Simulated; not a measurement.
## AlN (P6_3mc): Cr_Al, q = 0

One charge state (0) of a substitutional impurity in AlN (P6_3mc), run in a cell of 72 host atoms with 1 Al taken out and 1 Cr put in.

Calculated with an electronic-structure code; plane-wave PAW DFT, r2SCAN; relaxation and single points of a defect supercell.

**1. The structure**

The cell holds 72 atoms: 35 Al, 36 N and 1 Cr. Its edges and angles: a = 9.320 Å, b = 9.320 Å, c = 9.956 Å, α = 90.0°, β = 90.0°, γ = 120.0°. It derives from AlN (space group P6_3mc). Nearest the centre at fractional (0.444, 0.556, 0.500): Cr34 at 0.00 Å, N11 at 1.89 Å, N43 at 1.89 Å, N35 at 1.89 Å, N40 at 1.90 Å, Al9 at 3.07 Å, Al13 at 3.07 Å, Al41 at 3.07 Å.

Structure file:

```xyz
72
Lattice="9.3196 0.0000 0.0000 -4.6598 8.0710 0.0000 0.0000 0.0000 9.9565" Properties=species:S:1:pos:R:3 pbc="T T T"
Al    1.5533    0.8968    2.4852
Al    0.0000    1.7936    4.9743
N     1.5533    0.8968    4.3848
N     0.0000    1.7936    1.8957
Al    1.5533    0.8968    7.4634
Al    0.0000    1.7936    9.9525
N     1.5533    0.8968    9.3631
N     0.0000    1.7936    6.8739
Al    0.0000    3.5871    2.4852
Al   -1.5533    4.4839    4.9743
N     0.0000    3.5871    4.3848
N    -1.5533    4.4839    1.8957
Al    0.0000    3.5871    7.4634
Al   -1.5533    4.4839    9.9525
N     0.0000    3.5871    9.3631
N    -1.5533    4.4839    6.8739
Al   -1.5533    6.2774    2.4852
Al   -3.1065    7.1742    4.9743
N    -1.5533    6.2774    4.3848
N    -3.1065    7.1742    1.8957
Al   -1.5533    6.2774    7.4634
Al   -3.1065    7.1742    9.9525
N    -1.5533    6.2774    9.3631
N    -3.1065    7.1742    6.8739
Al    4.6598    0.8968    2.4852
Al    3.1065    1.7936    4.9743
N     4.6598    0.8968    4.3848
N     3.1065    1.7936    1.8957
Al    4.6598    0.8968    7.4634
Al    3.1065    1.7936    9.9525
N     4.6598    0.8968    9.3631
N     3.1065    1.7936    6.8739
Al    3.1065    3.5871    2.4852
Cr    1.5533    4.4839    4.9743
N     3.1065    3.5871    4.3848
N     1.5533    4.4839    1.8957
Al    3.1065    3.5871    7.4634
Al    1.5533    4.4839    9.9525
N     3.1065    3.5871    9.3631
N     1.5533    4.4839    6.8739
Al    1.5533    6.2774    2.4852
Al    0.0000    7.1742    4.9743
N     1.5533    6.2774    4.3848
N     0.0000    7.1742    1.8957
Al    1.5533    6.2774    7.4634
Al    0.0000    7.1742    9.9525
N     1.5533    6.2774    9.3631
N     0.0000    7.1742    6.8739
Al    7.7663    0.8968    2.4852
Al    6.2130    1.7936    4.9743
N     7.7663    0.8968    4.3848
N     6.2130    1.7936    1.8957
Al    7.7663    0.8968    7.4634
Al    6.2130    1.7936    9.9525
N     7.7663    0.8968    9.3631
N     6.2130    1.7936    6.8739
Al    6.2130    3.5871    2.4852
Al    4.6598    4.4839    4.9743
N     6.2130    3.5871    4.3848
N     4.6598    4.4839    1.8957
Al    6.2130    3.5871    7.4634
Al    4.6598    4.4839    9.9525
N     6.2130    3.5871    9.3631
N     4.6598    4.4839    6.8739
Al    4.6598    6.2774    2.4852
Al    3.1065    7.1742    4.9743
N     4.6598    6.2774    4.3848
N     3.1065    7.1742    1.8957
Al    4.6598    6.2774    7.4634
Al    3.1065    7.1742    9.9525
N     4.6598    6.2774    9.3631
N     3.1065    7.1742    6.8739
```

Screening for the image-charge correction: ε∞ = (4.49, 4.49, 4.72), ε0 = (8.15, 8.15, 9.65), computed on the host (DFPT, PBEsol, on the r2SCAN cell), and a cell off the functional's own equilibrium shifts the ionic part.

The cell's shortest repeat is 9.3 Å.

The run is spin-polarised, with the moment locked to 1 μB.

**2. Relaxing the atoms, r2SCAN**

Each atom starts 0.05 Å or so off its site in a random direction: a symmetric start keeps its symmetry, and would miss off-centre moves and Jahn–Teller distortions. Forces are taken at one point at (¼, ¼, ¼). The electron count is odd, so at least one spin is unpaired; this run locks the moment at 1 μB.

File q0_M1.relax/input.yaml:

```yaml
crystal:
  lattice:
    - [9.31956554, 9.0e-08, 0.0]
    - [-4.65978284, 8.07098046, 0.0]
    - [0.0, 0.0, 9.95647772]
  atoms:
    - { symbol: Al, position: [0.22222222, 0.11111111, 0.24960167] }
    - { symbol: Al, position: [0.11111111, 0.22222222, 0.49960167] }
    - { symbol: "N", position: [0.22222222, 0.11111111, 0.44039833] }
    - { symbol: "N", position: [0.11111111, 0.22222222, 0.19039833] }
    - { symbol: Al, position: [0.22222222, 0.11111111, 0.74960167] }
    - { symbol: Al, position: [0.11111111, 0.22222222, 0.99960167] }
    - { symbol: "N", position: [0.22222222, 0.11111111, 0.94039833] }
    - { symbol: "N", position: [0.11111111, 0.22222222, 0.69039833] }
    - { symbol: Al, position: [0.22222222, 0.44444444, 0.24960167] }
    - { symbol: Al, position: [0.11111111, 0.55555556, 0.49960167] }
    - { symbol: "N", position: [0.22222222, 0.44444444, 0.44039833] }
    - { symbol: "N", position: [0.11111111, 0.55555556, 0.19039833] }
    - { symbol: Al, position: [0.22222222, 0.44444444, 0.74960167] }
    - { symbol: Al, position: [0.11111111, 0.55555556, 0.99960167] }
    - { symbol: "N", position: [0.22222222, 0.44444444, 0.94039833] }
    - { symbol: "N", position: [0.11111111, 0.55555556, 0.69039833] }
    - { symbol: Al, position: [0.22222222, 0.77777778, 0.24960167] }
    - { symbol: Al, position: [0.11111111, 0.88888889, 0.49960167] }
    - { symbol: "N", position: [0.22222222, 0.77777778, 0.44039833] }
    - { symbol: "N", position: [0.11111111, 0.88888889, 0.19039833] }
    - { symbol: Al, position: [0.22222222, 0.77777778, 0.74960167] }
    - { symbol: Al, position: [0.11111111, 0.88888889, 0.99960167] }
    - { symbol: "N", position: [0.22222222, 0.77777778, 0.94039833] }
    - { symbol: "N", position: [0.11111111, 0.88888889, 0.69039833] }
    - { symbol: Al, position: [0.55555556, 0.11111111, 0.24960167] }
    - { symbol: Al, position: [0.44444444, 0.22222222, 0.49960167] }
    - { symbol: "N", position: [0.55555556, 0.11111111, 0.44039833] }
    - { symbol: "N", position: [0.44444444, 0.22222222, 0.19039833] }
    - { symbol: Al, position: [0.55555556, 0.11111111, 0.74960167] }
    - { symbol: Al, position: [0.44444444, 0.22222222, 0.99960167] }
    - { symbol: "N", position: [0.55555556, 0.11111111, 0.94039833] }
    - { symbol: "N", position: [0.44444444, 0.22222222, 0.69039833] }
    - { symbol: Al, position: [0.55555556, 0.44444444, 0.24960167] }
    - { symbol: Cr, position: [0.44444444, 0.55555556, 0.49960167], spin: 1.0 }
    - { symbol: "N", position: [0.55555556, 0.44444444, 0.44039833] }
    - { symbol: "N", position: [0.44444444, 0.55555556, 0.19039833] }
    - { symbol: Al, position: [0.55555556, 0.44444444, 0.74960167] }
    - { symbol: Al, position: [0.44444444, 0.55555556, 0.99960167] }
    - { symbol: "N", position: [0.55555556, 0.44444444, 0.94039833] }
    - { symbol: "N", position: [0.44444444, 0.55555556, 0.69039833] }
    - { symbol: Al, position: [0.55555556, 0.77777778, 0.24960167] }
    - { symbol: Al, position: [0.44444444, 0.88888889, 0.49960167] }
    - { symbol: "N", position: [0.55555556, 0.77777778, 0.44039833] }
    - { symbol: "N", position: [0.44444444, 0.88888889, 0.19039833] }
    - { symbol: Al, position: [0.55555556, 0.77777778, 0.74960167] }
    - { symbol: Al, position: [0.44444444, 0.88888889, 0.99960167] }
    - { symbol: "N", position: [0.55555556, 0.77777778, 0.94039833] }
    - { symbol: "N", position: [0.44444444, 0.88888889, 0.69039833] }
    - { symbol: Al, position: [0.88888889, 0.11111111, 0.24960167] }
    - { symbol: Al, position: [0.77777778, 0.22222222, 0.49960167] }
    - { symbol: "N", position: [0.88888889, 0.11111111, 0.44039833] }
    - { symbol: "N", position: [0.77777778, 0.22222222, 0.19039833] }
    - { symbol: Al, position: [0.88888889, 0.11111111, 0.74960167] }
    - { symbol: Al, position: [0.77777778, 0.22222222, 0.99960167] }
    - { symbol: "N", position: [0.88888889, 0.11111111, 0.94039833] }
    - { symbol: "N", position: [0.77777778, 0.22222222, 0.69039833] }
    - { symbol: Al, position: [0.88888889, 0.44444444, 0.24960167] }
    - { symbol: Al, position: [0.77777778, 0.55555556, 0.49960167] }
    - { symbol: "N", position: [0.88888889, 0.44444444, 0.44039833] }
    - { symbol: "N", position: [0.77777778, 0.55555556, 0.19039833] }
    - { symbol: Al, position: [0.88888889, 0.44444444, 0.74960167] }
    - { symbol: Al, position: [0.77777778, 0.55555556, 0.99960167] }
    - { symbol: "N", position: [0.88888889, 0.44444444, 0.94039833] }
    - { symbol: "N", position: [0.77777778, 0.55555556, 0.69039833] }
    - { symbol: Al, position: [0.88888889, 0.77777778, 0.24960167] }
    - { symbol: Al, position: [0.77777778, 0.88888889, 0.49960167] }
    - { symbol: "N", position: [0.88888889, 0.77777778, 0.44039833] }
    - { symbol: "N", position: [0.77777778, 0.88888889, 0.19039833] }
    - { symbol: Al, position: [0.88888889, 0.77777778, 0.74960167] }
    - { symbol: Al, position: [0.77777778, 0.88888889, 0.99960167] }
    - { symbol: "N", position: [0.88888889, 0.77777778, 0.94039833] }
    - { symbol: "N", position: [0.77777778, 0.88888889, 0.69039833] }
  host:
    repeats: [3, 3, 2]
    atoms:
      - { symbol: Al, position: [0.66666667, 0.33333333, 0.49920333] }
      - { symbol: Al, position: [0.33333333, 0.66666667, 0.99920333] }
      - { symbol: "N", position: [0.66666667, 0.33333333, 0.88079667] }
      - { symbol: "N", position: [0.33333333, 0.66666667, 0.38079667] }
basis:
  ecutwfc: 500
  xc_grid: 2
hamiltonian:
  xc: r2scan
  pseudopotentials: { kind: paw, paw: { folder: soft_1 } }
kpoints:
  mp_grid: { grid: [1, 1, 1], shift: [0.25, 0.25, 0.25] }
magnetization:
  spin_polarized: true
  initial_magnetization: 1
  spin_locking: { lock_magnetization: hard }
scf:
  occupations: { method: fixed }
  max_iter: 80
output:
  forces: true
  charged_corrections:
    epsilon: [4.49, 4.49, 4.72]
    static_epsilon: [8.15, 8.15, 9.65]
    defect_position: [0.444444, 0.555556, 0.499602]
relax:
  f_tol: 0.02
  max_steps: 80
  random_displacement: { amplitude: 0.05, seed: 3732 }
checkpoint:
  write: "../q0_M1.relax.run"
  compress: false
  write_wavefunctions: true
  write_every: 100000
```

On the command line:

```
dft run input.yaml --threads 4 --pin off --max-ram 15073MiB --backend cpu --events-out ev --progress --plain --runs-dir out
```

Numbers of over 12 decimals in the logs are rounded to 6 here.

Output:

```text
[... repeated set-up lines and file paths are left out, and long positions are rounded to six places ...]
Warning: This run holds its total moment fixed (magnetization.spin_locking.lock_magnetization: hard) and mixes its density by anderson or broyden (scf.mixing.algorithm, typed or taken by auto). [...]
Engine: dft, aarch64-unknown-linux-gnu
Pseudopotentials: kind: paw
Pseudopotential: Al, paw, valence charge 3, recommended cutoff 500 eV (meta_gga), soft_1/Al.paw
Pseudopotential: N, paw, valence charge 5, recommended cutoff 500 eV (meta_gga), soft_1/N.paw
Pseudopotential: Cr, paw, valence charge 14, recommended cutoff 500 eV (meta_gga), soft_1/Cr.paw
Functional definition: r2SCAN
  parameter k0 = 0.174
  parameter k1 = 0.065
  parameter a1 = 4.9479
  exchange = r2scan_x(k0 = k0, k1 = k1, a1 = a1)
  correlation = r2scan_c
Crystal: 72 atoms, lattice volume = 748.907 Å³
Basis set: ecut = 500 eV, 18913 PW (Γ), exchange–correlation on 144×144×150 points (8 copies of the dense FFT grid, shifted against one another)
Bands: 222, of which v1, the nominal top of the filled ones, is band 150 counted from 1 (149 counted from 0)
Symmetry: 1 space group operations
k-points: 1
Non-local potential: Al, projectors of the file, l = 0: 2, l = 1: 2, l = 2: 1
Non-local potential: N, projectors of the file, l = 0: 2, l = 1: 2, l = 2: 1
Non-local potential: Cr, projectors of the file, l = 0: 3, l = 1: 2, l = 2: 3, l = 3: 1
PAW form: soft (Blöchl's): semilocal exchange-correlation on the pseudo side does not see the compensation charge
PAW frozen core: Al, regenerated for the run's functional (the file was generated under x = pbe(κ = 0.804, μ = 0.219515), c = pbe(β = 0.066725))
PAW frozen core: N, regenerated for the run's functional (the file was generated under x = pbe(κ = 0.804, μ = 0.219515), c = pbe(β = 0.066725))
PAW frozen core: Cr, regenerated for the run's functional (the file was generated under x = pbe(κ = 0.804, μ = 0.219515), c = pbe(β = 0.066725))
PAW one-centre angular grid: Al, 302 points (default); XC on 160 Gauss nodes
PAW one-centre angular grid: N, 302 points (default); XC on 160 Gauss nodes
PAW one-centre angular grid: Cr, 590 points (default); XC on 160 Gauss nodes
Initial density: superposition of atomic densities (chi_scale 0.1, normalization cell, long waves kept (reshape's long-wave potential 0.29 eV rms))
Starting moments: Σ|m| = 1 μB on 1 of 72 sites
Initial wavefunctions: pseudopotential atomic-orbital guess
Functional: x = r2scan, c = r2scan; τ floored in thin density (d = 2e-4 eV/Å³)
SCF iter   1: F=—  HF=-36297.777720 eV  |F-HF|=—  |Δ(HF+E_count)|=         —  Δρ=6.73e-2 (↑6.70e-2 ↓6.73e-2)  dr2=1.65e2  dr2_τ=4.78e0  dr2_m=2.17e-1  M=1.000 μB ∫|m|=1.196 μB  β_m=1.20  ethr=3.10e-3  ⟨swp⟩=5.0  Hψ=1374  notcnv=0  defer=138
preconditioner: auto → Resta (q_TF=auto, 2.341 Å⁻¹)  ε∞=3.4  [insulator: Δε(μ)=0.033 eV  Ē_g=14.870 eV  n_scr=162 (ndim 8)  ℏωp=23.1 eV  f_vac=0.000  ε∞_Penn≈3.4]
spin=Collinear: Resta preconditioning applied to the charge; magnetization (m = ρ↑ − ρ↓) channel mixes plain (no charge-response kernel on spin).
SCF iter   2: F=—  HF=-36265.590855 eV  |F-HF|=—  |Δ(HF+E_count)|=    3.22e1  Δρ=3.54e-2 (↑3.54e-2 ↓3.53e-2)  dr2=4.62e1  dr2_τ=3.69e-1  dr2_m=4.47e-3  M=1.000 μB ∫|m|=1.229 μB  β_m=1.20  ethr=3.10e-3  ⟨swp⟩=3.0  Hψ=770  notcnv=0  defer=141  κ⁻¹=1.0e0(r=1)
SCF iter   3: F=—  HF=-36261.319775 eV  |F-HF|=—  |Δ(HF+E_count)|=    4.27e0  Δρ=1.78e-2 (↑1.77e-2 ↓1.78e-2)  dr2=5.94e0  dr2_τ=6.16e-2  dr2_m=2.49e-3  M=1.000 μB ∫|m|=1.226 μB  β_m=1.20  ethr=3.10e-3  ⟨swp⟩=3.0  Hψ=612  notcnv=0  defer=138  κ⁻¹=6.4e-2(r=2)
SCF iter   4: F=—  HF=-36262.032821 eV  |F-HF|=—  |Δ(HF+E_count)|=   7.13e-1  Δρ=1.19e-2 (↑1.19e-2 ↓1.19e-2)  dr2=2.06e0  dr2_τ=3.09e-2  dr2_m=2.54e-3  M=1.000 μB ∫|m|=1.261 μB  β_m=1.20  ethr=1.99e-3  ⟨swp⟩=2.0  Hψ=470  notcnv=0  defer=138  κ⁻¹=6.3e-3(r=3)
SCF iter   5: F=—  HF=-36262.272428 eV  |F-HF|=—  |Δ(HF+E_count)|=   2.40e-1  Δρ=2.05e-3 (↑1.78e-3 ↓2.05e-3)  dr2=5.26e-2  dr2_τ=1.21e-3  dr2_m=3.50e-3  M=1.000 μB ∫|m|=1.404 μB  β_m=1.20  ethr=6.90e-4  ⟨swp⟩=2.0  Hψ=612  notcnv=0  defer=138  κ⁻¹=2.6e-4(r=4)
SCF iter   6: F=—  HF=-36262.303793 eV  |F-HF|=—  |Δ(HF+E_count)|=   3.14e-2  Δρ=1.90e-3 (↑1.50e-3 ↓1.90e-3)  dr2=2.81e-2  dr2_τ=6.43e-4  dr2_m=3.23e-3  M=1.000 μB ∫|m|=1.479 μB  β_m=1.20  ethr=1.76e-5  ⟨swp⟩=2.5  Hψ=613  notcnv=0  defer=141  κ⁻¹=8.3e-5(r=5)
SCF iter   7: F=—  HF=-36262.364240 eV  |F-HF|=—  |Δ(HF+E_count)|=   6.04e-2  Δρ=1.59e-3 (↑1.33e-3 ↓1.59e-3)  dr2=1.75e-2  dr2_τ=3.31e-4  dr2_m=9.24e-4  M=1.000 μB ∫|m|=1.620 μB  β_m=1.20  ethr=9.41e-6  ⟨swp⟩=3.0  Hψ=692  notcnv=0  defer=141  κ⁻¹=1.3e-5(r=6)
SCF iter   8: F=—  HF=-36262.397267 eV  |F-HF|=—  |Δ(HF+E_count)|=   3.30e-2  Δρ=1.36e-3 (↑1.15e-3 ↓1.36e-3)  dr2=1.25e-2  dr2_τ=2.42e-4  dr2_m=6.43e-4  M=1.000 μB ∫|m|=1.658 μB  β_m=1.20  ethr=5.84e-6  ⟨swp⟩=2.5  Hψ=690  notcnv=0  defer=141  κ⁻¹=7.6e-6(r=7)
SCF iter   9: F=—  HF=-36262.453129 eV  |F-HF|=—  |Δ(HF+E_count)|=   5.59e-2  Δρ=8.35e-4 (↑6.14e-4 ↓8.35e-4)  dr2=4.47e-3  dr2_τ=7.34e-5  dr2_m=2.95e-4  M=1.000 μB ∫|m|=1.715 μB  β_m=1.20  ethr=4.19e-6  ⟨swp⟩=3.5  Hψ=619  notcnv=0  defer=141  κ⁻¹=1.4e-6(r=8)
[...]
relax step   5: F+E_penalty+E_count = -36264.55417119 eV  Δ(F+E_penalty+E_count) = +8.156e-2 eV  max|allowed force component| = 7.836e-1 eV/Å  Δτ_max = 0.0957 Å  (18 SCF iters, dr2 threshold 2.36e-5 eV, rejected (line search))
relax step   6: F+E_penalty+E_count = -36264.65248109 eV  Δ(F+E_penalty+E_count) = -1.675e-2 eV  max|allowed force component| = 2.063e-1 eV/Å  Δτ_max = 0.0315 Å  (25 SCF iters, accepted)
relax step   7: F+E_penalty+E_count = -36264.65641236 eV  Δ(F+E_penalty+E_count) = -3.931e-3 eV  max|allowed force component| = 1.948e-2 eV/Å  Δτ_max = 0.0083 Å  (7 SCF iters, dr2 threshold 3.34e-6 eV, accepted)
[...]
relax step   8: F+E_penalty+E_count = -36264.65642318 eV  Δ(F+E_penalty+E_count) = -1.082e-5 eV  max|allowed force component| = 1.824e-2 eV/Å  Δτ_max = 0.0000 Å  (11 SCF iters, accepted)
NSCF: frozen V_eff on 1 k-points
the band table was solved once a step of the walk had ended and its energy, with any forces and stress, was formed, with the checks that follow a solve (2396 applications of the Hamiltonian). They found nothing against the state; [...]
iter 1 solved again at ethr=3.41e-12 eV; its pass at ethr=3.10e-3 eV (dr2=1.02e-8 eV) is discarded
SCF iter   1: F=—  HF=-36264.656423 eV  |F-HF|=—  |Δ(HF+E_count)|=         —  Δρ=1.60e-6 (↑6.69e-7 ↓1.60e-6)  dr2=1.02e-8  dr2_τ=2.49e-10  dr2_m=3.27e-9  M=1.000 μB ∫|m|=1.832 μB  β_m=1.20  ethr=3.41e-12  ⟨swp⟩=1.0  Hψ=1238  notcnv=0
SCF iter   2: F=-36264.656423 eV  HF=-36264.656423 eV  |F-HF|=7.85e-8  |Δ(HF+E_count)|=   3.91e-8  Δρ=1.56e-6 (↑6.25e-7 ↓1.56e-6)  dr2=9.31e-9  dr2_τ=2.23e-10  dr2_m=3.08e-9  M=1.000 μB ∫|m|=1.832 μB  ethr=3.41e-12  ⟨swp⟩=3.0  Hψ=1050  notcnv=0
SCF 9 converged in 2 iterations: F = -36264.656423 eV  dr2 = 9.31e-9
NSCF: frozen V_eff on 1 k-points
the band table was solved once a step of the walk had ended and its energy, with any forces and stress, was formed, with the checks that follow a solve (1586 applications of the Hamiltonian). They found nothing against the state; [...]
SCF converged after 2 iterations
Stability not checked: this state was not tested for a lower state beside it, because the mixer in use, unlike msr1, does not test its closes by its own steps (another_mixer; see scf.mixing.algorithm and scf.lower_state_search)
Magnetization: 1.0000 μB (150.0000 up, 149.0000 down)
Absolute magnetization: 2.0510 μB (∫|ρ↑−ρ↓|, with the PAW one-centre terms)
Spin contamination: 0.8583 ħ² per cell (⟨S²⟩ above its minimum at these occupations)
Per-site moments (μB) at R_I (Å): [(-3.9512795725952e-6, 0.777263), (6.840297632694418e-6, 0.769766), (-0.0011726, 0.777717), [... 69 left out ...]
Free energy (F): -36264.656423 eV
Harris-Foulkes:  -36264.656423 eV  (|F-HF|=7.85e-8)
Internal energy: -36264.656423 eV  (E = F + TS)
E sigma→0 (E₀):  -36264.656423 eV
Fermi energy:    9.834455 (↑ 8.865536, ↓ 9.834455) eV
--- Per-component energies (eV) ---
  E_band       = 133.231775
  E_kinetic    = 5954.213325
  E_local      = -10101.227877  (includes V_loc(G=0)·N_el)
  E_nonlocal   = 1609.006004
  E_hartree    = 3987.363087
  E_xc         = -3541.422157
  E_vxc        = -4373.255237  (∫ρ·V_xc dr)
  E_paw        = -22534.804187  (= ΣΔE_a)
  E_vpaw       = -1166.060881  (= ΣTr[D̂ρ^β])
  E_aug_tail   = 0.000822  (compensation charges beyond the density's cutoff)
  E_vtau       = 235.829269  (kinetic-family band-sum trace: ∫τ·v_τ [+ j·A + Jᵃ·Aᵃ] dr)
  E_ewald      = -11634.344997
  E_core_change = -3.440443  (= ΣΔE_core)
  E_smearing   = -0.000000  (= −TS)
  E_closure    = 0.000000  (closes the sum)
  Σ components = -36264.656423   (vs F -36264.656423, Δ=0.00e0)
--- Forces (eV/Å), atoms counted from 1 ---
  atom   1  Al     0.00549757    -0.00092646    -0.00611711
  atom   2  Al    -0.00210417     0.00197384    -0.00444411
  [... 6 atoms left out ...]
  atom   9  Al    -0.00766231    -0.00195330     0.00330524
  [... 1 atom left out ...]
  atom  11  N     -0.00229768    -0.00526896     0.00251203
  [... 1 atom left out ...]
  atom  13  Al     0.00705054    -0.00207017     0.00211234
  [... 20 atoms left out ...]
  atom  34  Cr    -0.00932616     0.01186585    -0.01847068
  atom  35  N      0.01363766    -0.00664593     0.00217321
  [... 1 atom left out ...]
  atom  37  Al     0.00271651    -0.00222636     0.00168194
  [... 2 atoms left out ...]
  atom  40  N     -0.00378240    -0.00249893     0.00825301
  atom  41  Al     0.00111128     0.00890439    -0.00698583
  [... 1 atom left out ...]
  atom  43  N      0.00112778     0.00150504     0.00472257
  [... 1 atom left out ...]
  atom  45  Al    -0.00032887    -0.00182885     0.00651146
  [... 27 atoms left out ...]
  max |Σ_I F_I| component: 1.68e-2 eV/Å
--- Band table (eV) ---
  k-point 0 ↑: bands = ["-65.5575", "-36.5648", "-35.4503", "-35.3922", [... 214 left out ...] "17.8526", "17.8787", "17.9373", "17.9864"]
  k-point 0 ↓: bands = ["-64.2793", "-34.6631", "-34.5452", "-34.3187", [... 214 left out ...] "17.8549", "17.8844", "17.9397", "17.9908"]
--- Relaxed structure (8 steps of the walk, 7 accepted, 0 SCFs on fresh bases) ---
  F+E_penalty+E_count = -36264.65642318 eV   max|allowed force component| = 1.824e-2 eV/Å
  atoms:
    - { symbol: Al, position: [0.222380, 0.110985, 0.249495] }
    - { symbol: Al, position: [0.110050, 0.220871, 0.500348] }
    [... 6 atoms left out ...]
    - { symbol: Al, position: [0.220478, 0.443233, 0.248792] }
    [... 1 atom left out ...]
    - { symbol: N, position: [0.213189, 0.439072, 0.438617] }
    [... 1 atom left out ...]
    - { symbol: Al, position: [0.222077, 0.443756, 0.749150] }
    [... 20 atoms left out ...]
    - { symbol: Cr, position: [0.446214, 0.553858, 0.493685] }
    - { symbol: N, position: [0.559113, 0.441123, 0.438031] }
    [... 1 atom left out ...]
    - { symbol: Al, position: [0.555780, 0.444508, 0.749673] }
    [... 2 atoms left out ...]
    - { symbol: N, position: [0.444709, 0.555640, 0.692183] }
    - { symbol: Al, position: [0.557102, 0.779850, 0.248904] }
    [... 1 atom left out ...]
    - { symbol: N, position: [0.561274, 0.787094, 0.438686] }
    [... 1 atom left out ...]
    - { symbol: Al, position: [0.556567, 0.778219, 0.749122] }
    [... 27 atoms left out ...]
```

It took 9.8 min on 4 threads of Arm Neoverse V1, shared host; peak memory 2.8 GiB; 39 min of CPU time.

[end of part 1 of 2]

[Logs are printed without paths, hosts, clocks, repeated set-up lines and the standing remarks that a program may print on its own settings, such as how far it seeks lower states.]

[Hosts, paths, dates, database ids (printed as entryN), source tags and the programs' standing remarks are cut or masked in the printed files.]

[A defect's name tells the site on which it was built; relaxed atoms can leave that site.]

[For some hosts the program warned that the k-mesh of the response run may be too coarse for force constants and the static dielectric constant; such warnings are not shown here.]
